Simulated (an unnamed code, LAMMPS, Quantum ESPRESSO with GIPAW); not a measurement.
# Melt-quench, DFT and GIPAW on a model silicate glass

Wanted: shifts and quadrupolar couplings for each kind of site, and the spectra that follow. The system is a silicate glass of 41 atoms, Si11Ca4O26. Measured values for like units in real glasses exist for 29Si in Q3, 29Si in Q2 and 29Si in Q4; they stand at the end.

This is a report of a sequence of runs, with most program output left out.

## (1) Making the glass

A disordered network takes many picoseconds of dynamics to form, which is cheap only with a classical potential.

11 SiO2 and 4 CaO are placed at random in a cube, melted at 4000 K and cooled at 20 K/ps under a pair potential with partial charges, then annealed from 600 K and put through a short minimisation. The parameters are a working set for making starting structures, not a validated force field for this composition.

Contents of glass.data:

```
glass

41 atoms
3 atom types

0 8.4296 xlo xhi
0 8.4296 ylo yhi
0 8.4296 zlo zhi

Masses

1 28.085 # Si
2 40.078 # Ca
3 15.999 # O

Atoms # charge

1 1 2.4000 0.2922 1.7443 7.7379
2 1 2.4000 0.2130 6.0465 7.1027
3 1 2.4000 4.5729 1.8246 5.0200
4 1 2.4000 5.5365 8.2348 4.8351
5 1 2.4000 6.4919 6.9605 3.4422
6 1 2.4000 3.7444 2.3542 6.6775
7 1 2.4000 0.0570 1.5530 2.8169
8 1 2.4000 1.7497 3.2814 6.6383
9 1 2.4000 4.0064 0.1890 3.1854
10 1 2.4000 7.5822 3.8263 7.8541
11 1 2.4000 5.8578 0.8582 6.3711
12 2 1.2000 4.7580 4.9204 1.2907
13 2 1.2000 2.0293 0.3553 3.6631
14 2 1.2000 0.7077 1.0345 0.9148
15 2 1.2000 2.2684 1.3356 5.6275
16 3 -1.2000 2.0177 3.4830 3.4945
17 3 -1.2000 5.2918 3.4990 2.7983
18 3 -1.2000 3.0313 5.3311 5.0014
19 3 -1.2000 7.1363 2.3791 4.8290
20 3 -1.2000 4.7271 2.9109 0.3325
21 3 -1.2000 7.1820 0.9575 8.2542
22 3 -1.2000 7.6800 6.4747 1.3731
23 3 -1.2000 6.0009 5.5538 4.7455
24 3 -1.2000 0.8720 5.2408 5.3441
[... 14 lines left out ...]
39 3 -1.2000 7.2325 0.6180 4.2054
40 3 -1.2000 3.7754 2.9001 3.5644
41 3 -1.2000 6.1482 7.1753 6.3033
```

Contents of in.glass:

```
units metal
atom_style charge
boundary p p p
read_data glass.data
pair_style hybrid/overlay coul/dsf 0.25 8.0 pedone 5.5
pair_coeff * * coul/dsf
pair_coeff 1 1 pedone 0 1 1 20 # Si-Si
pair_coeff 1 2 pedone 0 1 1 20 # Si-Ca
pair_coeff 1 3 pedone 0.340554 2.0067 2.1 1 # Si-O
pair_coeff 2 2 pedone 0 1 1 20 # Ca-Ca
pair_coeff 2 3 pedone 0.030211 2.241334 2.923245 5 # Ca-O
pair_coeff 3 3 pedone 0.042395 1.379316 3.618701 22 # O-O
neigh_modify every 1 delay 0 check yes one 4000
minimize 1e-6 1e-6 300 3000
reset_timestep 0
timestep 0.001
velocity all create 4000 4021 mom yes rot yes
thermo_style custom step temp pe press vol density
thermo 5000
fix 1 all nvt temp 4000 4000 0.1
run 20000
unfix 1
timestep 0.002
thermo 7708
dump 1 all custom 18500 quench.dump id type xs ys zs
dump_modify 1 sort id
fix 2 all nvt temp 4000 300 0.1
run 92500
unfix 2
undump 1
thermo 2500
fix 3 all npt temp 600 300 0.1 iso 1.0 1.0 1.0
run 15000
unfix 3
fix 4 all box/relax iso 0.0
minimize 1e-10 1e-8 2000 20000
write_dump all custom final.dump id type xs ys zs modify sort id
```

Run with:

```bash
$ lmp -in in.glass -log none -nocite
```

## (2) Relaxation by DFT

NMR parameters follow bond lengths and angles closely, so the start is relaxed by DFT first. Cell and atoms are free.

This step: DFT, PBE, plane waves, PAW, scalar-relativistic, relaxation; PAW set soft_1 (unnamed code).

Contents of input.yaml:

```yaml
crystal:
  lattice:
    - [8.2132333855, 0.0, 0.0]
    - [0.0, 8.2132333855, 0.0]
    - [0.0, 0.0, 8.2132333855]
  atoms:
    - { symbol: Si, position: [0.198077, 0.598813, 0.841425] }
    - { symbol: Si, position: [0.944265, 0.35882, 0.932333] }
    - { symbol: Si, position: [0.653407, 0.562673, 0.016943] }
    - { symbol: Si, position: [0.111185, 0.701135, 0.478986] }
    - { symbol: Si, position: [0.623729, 0.120698, 0.342456] }
    - { symbol: Si, position: [0.834161, 0.81109, 0.259208] }
    - { symbol: Si, position: [0.411881, 0.605188, 0.278675] }
    - { symbol: Si, position: [0.082953, 0.095678, 0.176608] }
[... 29 atom lines left out ...]
    - { symbol: O, position: [0.479803, 0.524776, 0.105476] }
    - { symbol: O, position: [0.929593, 0.71601, 0.410285] }
    - { symbol: O, position: [0.06359, 0.517922, 0.959695] }
    - { symbol: O, position: [0.200462, 0.873393, 0.498624] }
  symmetry: { detect: false }
kpoints:
  mp_grid: { grid: [2, 2, 2] }
scf:
  occupations: { method: fermi_dirac, width: 0.05 }
hamiltonian:
  xc: pbe
  pseudopotentials: { kind: paw, paw: { folder: soft_1 } }
output:
  forces: true
  stress: true
relax:
  f_tol: 0.04
  max_steps: 160
  escape_saddle: false
  cell: { stress_tol: 0.4, fix: [] }
```

Run with:

```bash
$ dft run input.yaml --threads 4 --pin off --max-ram 14336MiB --backend cpu --events-out ev --progress --plain --runs-dir out
```

It took 3.6 min on 4 threads of Arm Neoverse V1, shared host; peak memory 2.1 GiB; 14 min of CPU time.

The steps of the relaxation:

```tsv
step	energy less that of the first step (eV)	largest force component (eV/Å)	pressure (GPa)	volume (Å³)
1	0.0000	3.0833	5.80	554.04
2	-1.7346	2.1723	3.89	551.20
3	-2.4362	1.0825	0.29	559.45
4	-2.6382	1.4121	0.95	546.30
5	-2.7983	0.1466	-0.20	554.13
6	-2.8055	0.2954	0.32	551.99
7	-2.8568	0.1586	0.16	552.22
8	-2.8913	0.1353	-0.14	553.81
9	-2.8631	0.3757	-0.21	553.93
10	-2.9132	0.1027	-0.10	554.38
11	-2.9192	0.1133	-0.02	554.58
12	-2.9191	0.0844	-0.05	556.38
13	-2.9249	0.0776	0.05	555.25
14	-2.9266	0.0301	0.00	555.16
15*	-2.9666	0.0298	0.11	555.16
```

Relaxation steps marked * repeat the geometry before them on a plane-wave basis chosen anew for their cell, so energy and pressure can jump there. Relaxation step 9 was tried and not accepted.

```tsv
cell as run	before	after	change
a (Å)	8.213	8.211	-0.0 %
b (Å)	8.213	8.484	+3.3 %
c (Å)	8.213	7.985	-2.8 %
α (°)	90.00	92.99	+3.3 %
β (°)	90.00	90.03	+0.0 %
γ (°)	90.00	87.89	-2.3 %
volume (Å³/atom)	13.51	13.54	+0.2 %
```

The atoms that moved most (Å, as changes of fractional coordinates times the final cell):

```tsv
atom	dx	dy	dz	length
O24	-0.412	0.015	0.468	0.624
O34	0.377	0.278	0.026	0.469
Ca14	-0.387	-0.137	-0.076	0.417
O22	0.135	-0.073	-0.252	0.295
O18	-0.258	-0.061	-0.126	0.293
O25	0.134	0.109	0.235	0.291
Ca13	-0.205	-0.196	0.057	0.289
O29	-0.273	0.061	0.048	0.284
```

## (3) Electric field gradients

Nuclei with spin above ½ feel the field gradient, which sets the width and offset of their lines. It is a ground-state property, so one SCF run gives it.

This step: DFT, PBE, plane waves, PAW, scalar-relativistic, field gradients; PAW set soft_1, on the relaxed atoms.

Contents of input.yaml:

```yaml
crystal:
  lattice:
    - [8.20993745, 0.15354425, 0.00023114]
    - [0.15354425, 8.4796992, -0.21439123]
    - [0.00023114, -0.21439123, 7.98245639]
  atoms:
    - { symbol: Si, position: [0.20467542, 0.58161909, 0.8370629] }
    - { symbol: Si, position: [0.95616316, 0.35833104, 0.91120571] }
[... 33 atom lines left out ...]
    - { symbol: O, position: [0.40274204, 0.80108341, 0.22496003] }
    - { symbol: O, position: [0.25514992, 0.75181506, 0.92503455] }
    - { symbol: O, position: [0.49447356, 0.52895992, 0.09871115] }
    - { symbol: O, position: [0.94738583, 0.71792049, 0.3955906] }
    - { symbol: O, position: [0.06510569, 0.51351362, 0.96125555] }
    - { symbol: O, position: [0.19077232, 0.88183597, 0.50955103] }
  symmetry: { detect: false }
kpoints:
  mp_grid: { grid: [2, 2, 2] }
scf:
  occupations: { method: fixed }
hamiltonian:
  xc: pbe
  pseudopotentials: { kind: paw, frozen_core: stored, paw: { folder: soft_1 } }
output:
  forces: true
  stress: true
  efg: { quadrupole_moments_barn: { Ca: -0.0408, O: -0.02558 } }
  write_density: true
  write_potential: true
  elf: true
  volumetric_format: npy
```

Run time: 29 s. Hardware: 4 threads; peak memory 2.1 GiB.

The largest coupling is 7.9 MHz, on Ca12 (Ca[6]).

Valence density in the ac plane at fractional y = 0.098, with atoms of Si and Ca and O within 0.2 Å of it. It is the smooth field of the valence electrons, not physical close to the nuclei.

Values in e/Å³, 12 rows by 16 columns, each cell a mean:
```
0.1 0.1 0.1 0.1 0.1 0.1 0.1 0.2 0.1 0.0 0.0 0.0 0.0 0.0 0.0 0.1
0.0 0.0 0.0 0.1 0.2 0.2 0.1 0.1 0.1 0.0 0.0 0.0 0.0 0.0 0.0 0.0
0.0 0.0 0.1 0.8 2.8 2.0 0.4 0.1 0.0 0.0 0.0 0.0 0.1 0.1 0.0 0.0
0.1 0.0 0.1 1.3 5.1 3.6 0.6 0.1 0.0 0.0 0.0 0.0 0.1 0.3 0.9 0.7
0.7 0.1 0.1 0.3 0.9 0.8 0.3 0.1 0.0 0.0 0.1 0.1 0.2 1.6 4.8 3.9
0.5 0.1 0.1 0.1 0.2 0.4 1.0 0.8 0.2 0.1 0.2 0.2 0.2 1.0 3.2 2.6
0.3 0.3 0.2 0.1 0.1 1.1 5.2 4.7 1.0 0.3 0.3 0.3 0.2 0.1 0.2 0.2
0.7 1.1 0.5 0.1 0.1 0.5 2.3 2.1 0.7 0.2 0.2 0.3 0.2 0.1 0.1 0.2
0.6 0.8 0.4 0.1 0.1 0.1 0.1 0.2 0.3 0.4 0.3 0.2 0.1 0.0 0.1 0.2
0.2 0.2 0.4 0.5 0.5 0.2 0.1 0.1 0.3 0.6 0.4 0.1 0.0 0.0 0.1 0.2
0.3 0.3 0.6 2.0 2.6 0.7 0.1 0.1 0.2 0.3 0.2 0.1 0.0 0.0 0.1 0.2
0.4 0.3 0.3 1.0 1.3 0.5 0.1 0.1 0.1 0.1 0.0 0.0 0.0 0.0 0.1 0.2
```
Columns run along a (8.2 Å), rows up along c (8.0 Å). Atoms in or near the plane, at fractional coordinates: Si at (0.07, 0.17), Ca at (0.92, 0.59), O at (0.42, 0.43), O at (0.29, 0.72).

ELF in the ac plane at fractional y = 0.098, with atoms of Si and Ca and O within 0.2 Å of it. It is the smooth field of the valence electrons, not physical close to the nuclei.

Values, 12 rows by 16 columns, each cell a mean:
```
0.43 0.17 0.05 0.19 0.23 0.07 0.07 0.10 0.04 0.03 0.01 0.01 0.01 0.01 0.12 0.37
0.07 0.03 0.05 0.25 0.39 0.30 0.09 0.04 0.02 0.02 0.03 0.10 0.14 0.06 0.02 0.04
0.01 0.03 0.37 0.77 0.79 0.78 0.55 0.15 0.02 0.02 0.07 0.22 0.27 0.10 0.02 0.01
0.16 0.04 0.42 0.78 0.61 0.70 0.66 0.26 0.03 0.01 0.03 0.06 0.06 0.23 0.53 0.51
0.56 0.04 0.16 0.51 0.67 0.58 0.34 0.18 0.06 0.03 0.12 0.12 0.09 0.71 0.83 0.84
0.36 0.06 0.04 0.09 0.18 0.38 0.63 0.65 0.34 0.13 0.32 0.34 0.13 0.52 0.82 0.80
0.35 0.56 0.38 0.07 0.19 0.73 0.64 0.65 0.73 0.26 0.26 0.25 0.12 0.06 0.19 0.18
0.72 0.78 0.67 0.20 0.11 0.66 0.79 0.74 0.60 0.21 0.18 0.26 0.17 0.05 0.05 0.35
0.59 0.70 0.54 0.15 0.04 0.11 0.24 0.21 0.32 0.43 0.32 0.22 0.12 0.03 0.06 0.28
0.17 0.26 0.31 0.53 0.59 0.38 0.06 0.15 0.59 0.73 0.61 0.26 0.05 0.01 0.08 0.18
0.27 0.20 0.57 0.80 0.81 0.75 0.18 0.08 0.39 0.57 0.53 0.25 0.03 0.01 0.08 0.22
0.54 0.27 0.31 0.73 0.81 0.55 0.08 0.04 0.05 0.09 0.11 0.05 0.01 0.02 0.17 0.43
```
Columns run along a (8.2 Å), rows up along c (8.0 Å). Atoms in or near the plane, at fractional coordinates: Si at (0.07, 0.17), Ca at (0.92, 0.59), O at (0.42, 0.43), O at (0.29, 0.72).

## (4) The SCF step for GIPAW

gipaw.x reads the ground state of pw.x, so the SCF is repeated there with files that carry the core reconstruction and a tight threshold. One k-point at (¼, ¼, ¼) stands for the zone, which converges faster than Γ at the same cost.

A patched development version of Quantum ESPRESSO. The PAW files were made with ld1.x from the pslibrary 1.0.0 recipes, with GIPAW reconstruction switched on.

Contents of scf.in:

```
&control
  calculation = 'scf'
  prefix = 'x'
  outdir = './tmp/'
  pseudo_dir = './'
/
&system
  ibrav = 0
  nat = 41
  ntyp = 3
  ecutwfc = 50
  ecutrho = 330
  nbnd = 120
  nosym = .true.
/
&electrons
  conv_thr = 1.0d-09
  mixing_beta = 0.7
  electron_maxstep = 100
/
ATOMIC_SPECIES
  Si 28.085 Si.pbe-n-kjpaw_psl.1.0.0-gipaw.UPF
  Ca 40.078 Ca.pbe-spn-kjpaw_psl.1.0.0-gipaw.UPF
  O 15.999 O.pbe-n-kjpaw_psl.1.0.0-gipaw.UPF
CELL_PARAMETERS angstrom
  8.20993745 0.15354425 0.00023114
  0.15354425 8.47969920 -0.21439123
  0.00023114 -0.21439123 7.98245639
ATOMIC_POSITIONS crystal
  Si 0.20467542 0.58161909 0.83706290
  Si 0.95616316 0.35833104 0.91120571
  Si 0.66556703 0.57630663 0.00761879
  Si 0.13116790 0.70222512 0.47658260
  Si 0.60753455 0.12524220 0.35766337
  Si 0.84774705 0.82636649 0.25609399
  Si 0.43987241 0.62013471 0.28495836
  Si 0.06947937 0.09790148 0.17211833
[... 29 atom lines left out ...]
  O 0.49447356 0.52895992 0.09871115
  O 0.94738583 0.71792049 0.39559060
  O 0.06510569 0.51351362 0.96125555
  O 0.19077232 0.88183597 0.50955103
K_POINTS crystal
  1
  0.25 0.25 0.25 1
```

Run with:

```bash
$ mpirun -np 4 pw.x -in scf.in > scf.out
```

## (5) GIPAW: job nmr

Linear response to a magnetic field of long wavelength gives the induced current, and from it the shielding tensor of every atom at once.

Contents of nmr.in:

```
&inputgipaw
  job = 'nmr'
  prefix = 'x'
  tmp_dir = './tmp/'
  restart_mode = 'from_scratch'
  verbosity = 'low'
  q_gipaw = 0.01
  spline_ps = .true.
  conv_threshold = 1.0d-12
  use_nmr_macroscopic_shape = .false.
  pawproj(1) = .true.
  pawproj(2) = .true.
  pawproj(3) = .true.
/
```

Run with:

```bash
$ mpirun -np 4 gipaw.x -in nmr.in > nmr.out
```

This build of gipaw.x prints that it isn't audited and that its numbers are no references by themselves.

The f-sum rule, a check on cutoff and mesh, is missed by at most 0.066 electrons on its diagonal, or 0.002 an atom. Its off-diagonal terms don't vanish on a single k-point.

## (6) NMR parameters atom by atom

To read the numbers as a spectroscopist would, each atom is sorted by its first and second neighbours.

To turn shieldings into shifts, lines fitted to measured solids are used. 29Si: δ = (307.6 − σ) / 1.246, zero at TMS, fitted to 11 measured sites in Al2Si2O5(OH)4, Al2SiO5, BaSiO3, Li2Si2O5, LiAlSi2O6, Mg3Si4O10(OH)2, Na2Si2O5, SiO2 and SrLi2SiO4 and others, with a scatter of 1.4 ppm (standard error over the points kept). Those crystals were relaxed in atoms and cell by the unnamed code on the PAW set used for this model (soft_1). The σ that goes into the line is σ_iso plus the shape term of a spherical sample, 7.9 ppm here. No line is used for 43Ca: fewer than four measured compounds were at hand. The silicon line rests on four-coordinate oxides alone. Of the shifts, some of 29Si (fitted from -108.5 to -68 ppm) lie beyond the fitted range, where the error can exceed the scatter.

The shieldings hold no macroscopic shape term. Neighbours count within bond cut-offs, each next neighbour once, also across a shared edge; Qn counts bridges to any network cation, and angles are those at anions between two network cations; modifiers count anions within a fixed reach (Li 2.6, Na and Ca 3.0, Sr 3.2, Ba 3.4, K 3.45 Å to O), and bonds to H stay out of an anion's mean; (×n) marks like atoms. Qn is a tetrahedron with n bridging anions; a number in brackets is a coordination number. C_Q is for 17O and 43Ca.

```tsv
atom	surroundings	further	mean bond (Å)	bridge angle (°)	σ_iso (ppm)	span (ppm)	δ_iso (ppm)	C_Q (MHz)	η_Q
Si1	Q3	next 3 Si	1.649	142	418.6	101.0	-95.4	-	-
Si2	Q3	next 3 Si	1.637	142	419.4	65.2	-96.1	-	-
Si3	Q4	next 4 Si	1.638	139	422.6	31.5	-98.7	-	-
Si4	Q4	next 4 Si	1.644	137	420.1	10.0	-96.7	-	-
Si5	Q2	next 2 Si	1.652	142	420.0	157.5	-96.6	-	-
Si6	Q4	next 4 Si	1.636	151	435.7	27.8	-109.2	-	-
Si7	Q3	next 3 Si	1.654	127	417.7	141.5	-94.8	-	-
Si8	Q3	next 3 Si	1.641	147	424.9	108.1	-100.5	-	-
Si9	Q3	next 3 Si	1.640	131	416.2	150.6	-93.6	-	-
Si10	Q3	next 3 Si	1.636	136	411.3	80.0	-89.6	-	-
Si11	Q4	next 4 Si	1.635	140	426.3	18.2	-101.6	-	-
Ca12	Ca[6]	-	2.487	-	1120	178	-	7.90	0.88
Ca13	Ca[7]	-	2.519	-	1097	102	-	4.29	0.82
Ca14	Ca[6]	-	2.440	-	1078	157	-	4.84	0.21
Ca15	Ca[5]	-	2.469	-	1108	141	-	-7.09	0.66
O16	bridging Si-O-Si	near 1 Ca	1.667	128	171.1	-	-	-4.98	0.74
O17	bridging Si-O-Si	near 1 Ca	1.666	143	182.3	-	-	-5.84	0.27
O18	bridging Si-O-Si	near 1 Ca	1.661	136	165.4	-	-	-5.34	0.59
O19	bridging Si-O-Si	near 1 Ca	1.655	131	175.3	-	-	-5.27	0.54
O20	non-bridging Si-O	near 2 Ca	1.606	-	116.0	-	-	-3.51	0.06
O21	bridging Si-O-Si	near 1 Ca	1.656	134	180.7	-	-	-5.59	0.68
O22	non-bridging Si-O	near 3 Ca	1.617	-	116.8	-	-	-3.29	0.15
O23	non-bridging Si-O	near 1 Ca	1.577	-	113.3	-	-	-3.31	0.29
O24	non-bridging Si-O	near 2 Ca	1.628	-	88.0	-	-	-3.05	0.18
O25	bridging Si-O-Si	near 1 Ca	1.675	149	185.8	-	-	-6.23	0.26
O26	bridging Si-O-Si	near 1 Ca	1.688	126	175.6	-	-	-5.72	0.62
O27	bridging Si-O-Si	-	1.624	167	201.0	-	-	-6.70	0.13
O28	non-bridging Si-O	near 2 Ca	1.602	-	102.0	-	-	-2.55	0.82
O29	non-bridging Si-O	near 2 Ca	1.601	-	139.4	-	-	-3.70	0.38
O30	bridging Si-O-Si	-	1.631	132	178.8	-	-	-5.43	0.42
O31	bridging Si-O-Si	-	1.639	141	191.7	-	-	-6.05	0.11
O32	bridging Si-O-Si	-	1.619	176	205.0	-	-	-7.05	0.10
O33	non-bridging Si-O	near 1 Ca	1.567	-	139.6	-	-	-3.01	0.37
O34	non-bridging Si-O	near 1 Ca	1.567	-	107.6	-	-	-3.42	0.54
O35	bridging Si-O-Si	near 1 Ca	1.650	134	189.7	-	-	-5.27	0.60
O36	bridging Si-O-Si	-	1.639	135	166.6	-	-	-5.95	0.17
O37	bridging Si-O-Si	-	1.636	159	203.7	-	-	-6.87	0.10
O38	bridging Si-O-Si	near 1 Ca	1.674	119	164.9	-	-	-5.85	0.72
O39	bridging Si-O-Si	-	1.660	138	199.9	-	-	-5.96	0.34
O40	bridging Si-O-Si	-	1.653	124	180.6	-	-	-5.25	0.33
O41	bridging Si-O-Si	near 1 Ca	1.652	141	191.0	-	-	-5.74	0.41
```

Gathered by surroundings (P_Q = |C_Q| (1 + η²/3)^½):

```tsv
nucleus	surroundings	atoms	scale	mean (ppm)	range (ppm)	mean P_Q (MHz)
29Si	Q3	6	δ_iso	-95.0	-100.5 to -89.6	-
29Si	Q2	1	δ_iso	-96.6	-	-
29Si	Q4	4	δ_iso	-101.5	-109.2 to -96.7	-
17O	non-bridging Si-O	8	σ_iso	115.3	88.0 to 139.6	3.31
17O	bridging Si-O-Si	18	σ_iso	183.8	164.9 to 205.0	6.02
43Ca	Ca[7]	1	σ_iso	1097	-	4.74
43Ca	Ca[6]	2	σ_iso	1099	1078 to 1120	6.87
43Ca	Ca[5]	1	σ_iso	1108	-	7.60
```

Simulated spectrum: 29Si MAS at 12.5 kHz, 18.8 T (159.2 MHz), lines broadened by 4 ppm; rigid lattice, with dipolar and J couplings left out.

δ (ppm), intensity and a bar:
```
     14.7       0.00 
      6.2       0.00 
     -2.2       0.00 
    -10.6       0.00 
    -19.0       0.02 #
    -27.4       0.00 
    -35.9       0.00 
    -44.3       0.00 
    -52.7       0.00 
    -61.1       0.00 
    -69.6       0.00 
    -78.0       0.00 
    -86.4       0.05 ##
    -94.8       0.88 ##########################
    -96.2       1.00 ##############################
   -103.2       0.22 ######
   -108.9       0.21 ######
   -111.7       0.08 ##
   -120.1       0.00 
   -128.5       0.00 
   -136.9       0.00 
   -145.3       0.00 
   -153.8       0.00 
   -162.2       0.00 
   -170.6       0.01 
   -179.0       0.01 
   -187.4       0.00 
   -195.9       0.00 
   -204.3       0.00 
   -212.7       0.00 
   -221.1       0.00 
   -229.5       0.00 
   -238.0       0.00 
   -246.4       0.00 
   -254.8       0.00 
   -263.2       0.00 
   -271.7       0.00 
   -279.4       0.00
```

Well-separated maxima, weaker and overlapping ones left out (ppm: height): -96.2: 1.00, -108.9: 0.21. Spinning sidebands lie 79 ppm apart.

## (7) Beside measured glasses

The compositions differ from the model's, so these are comparisons of like units and no test of the model as a whole.

```tsv
nucleus	unit	quantity	model, mean	atoms	measured	in	source
29Si	Q3	δ_iso	-95.0 ppm	6	-90 ppm	CaO–SiO2−(P2O5) glasses	“Local structures of mesoporous bioactive glasses and their surface alterations in vitro: inferences from solid-state nuclear magnetic resonance” (2012; pmc:3270387), quoting earlier work
29Si	Q2	δ_iso	-96.6 ppm	1	-83 ppm	CaO–SiO2−(P2O5) glasses	“Local structures of mesoporous bioactive glasses and their surface alterations in vitro: inferences from solid-state nuclear magnetic resonance” (2012; pmc:3270387), quoting earlier work
29Si	Q4	δ_iso	-101.5 ppm	4	-102.9 ppm	70 SiO2–8 MgO–10 CaO–12 Na2O	“Vibrational disorder and densification-induced homogenization of local elasticity in silicate glasses” (2021; pmc:8712522)
```

## (8) Outcome

```yaml
non_bridging_anions_per_network_cation: 0.73
29si_in_q3: 6 atoms, mean δ_iso -95.0 ppm
29si_in_q2: 1 atom, mean δ_iso -96.6 ppm
29si_in_q4: 4 atoms, mean δ_iso -101.5 ppm
17o_non_bridging_si_o: 8 atoms, mean σ_iso 115.3 ppm, mean P_Q 3.31 MHz
17o_bridging_si_o_si: 18 atoms, mean σ_iso 183.8 ppm, mean P_Q 6.02 MHz
43ca_ca_with_7_neighbours: 1 atom, mean σ_iso 1097 ppm, mean P_Q 4.74 MHz
43ca_ca_with_6_neighbours: 2 atoms, mean σ_iso 1099 ppm, mean P_Q 6.87 MHz
43ca_ca_with_5_neighbours: 1 atom, mean σ_iso 1108 ppm, mean P_Q 7.60 MHz
```

**Reading.** The 41 atoms fall into 8 classes of surroundings; 29Si covers δ_iso -109.2 to -89.6 ppm over Q3, Q2 and Q4. The mean 29Si shift doesn't fall clearly at every step from Q2 to Q4 here (+1.6 and -6.5 ppm per bridge), as the usual order would have it; the classes hold few atoms. Non-bridging oxygens have smaller couplings than bridging ones (mean P_Q 3.3 against 6.0 MHz), as their bonds to the modifiers are more ionic. Over the 18 sites of class bridging Si-O-Si, σ_iso rises with the mean bridging angle, by 0.69 ppm for each degree (correlation +0.78). The cell grew by 0.2 % in volume. Of the shifts compared, 29Si in Q2 lies farthest from the measured value, by 13.6 ppm, and 29Si in Q4 nearest, by 1.4 ppm. A cell this small, quenched at 20 K/ps, samples local units but gives no reliable shares of them. Strain and the lack of motion tend to raise the couplings of tetrahedral and modifier sites above measured ones. In tests on four oxide crystals this set-up gave field gradients 4 to 9 % above those of a second PAW code at oxygen, and 6 % below at Al in corundum. Semilocal functionals place the empty d states of Ca too low, which deshields neighbouring O and F too much. The response used a single k-point, (¼, ¼, ¼). In tests on three oxide cells of about 25 atoms that left errors of 1 to 3.5 ppm on Si and Al, under 1 ppm on B, Li and H and 5 to 12 ppm on O (r.m.s., against a shifted 2×2×2 mesh); other nuclei were not tested. Spans missed by up to 10 ppm on Si and Al and by tens of ppm on O, so none are given for anions.

[Logs are printed without paths, hosts, clocks, repeated set-up lines and the standing remarks that a program may print on its own settings, such as how far it seeks lower states.]

[Hosts, paths, dates, database ids (printed as entryN), source tags and the programs' standing remarks are cut or masked in the printed files.]

[Where a shifted k mesh is named, it is that of the shielding runs; field gradients and relaxations by the unnamed code can have run on the unshifted mesh.]

[This study's Quantum ESPRESSO runs used a patched development version (8.0dev).]
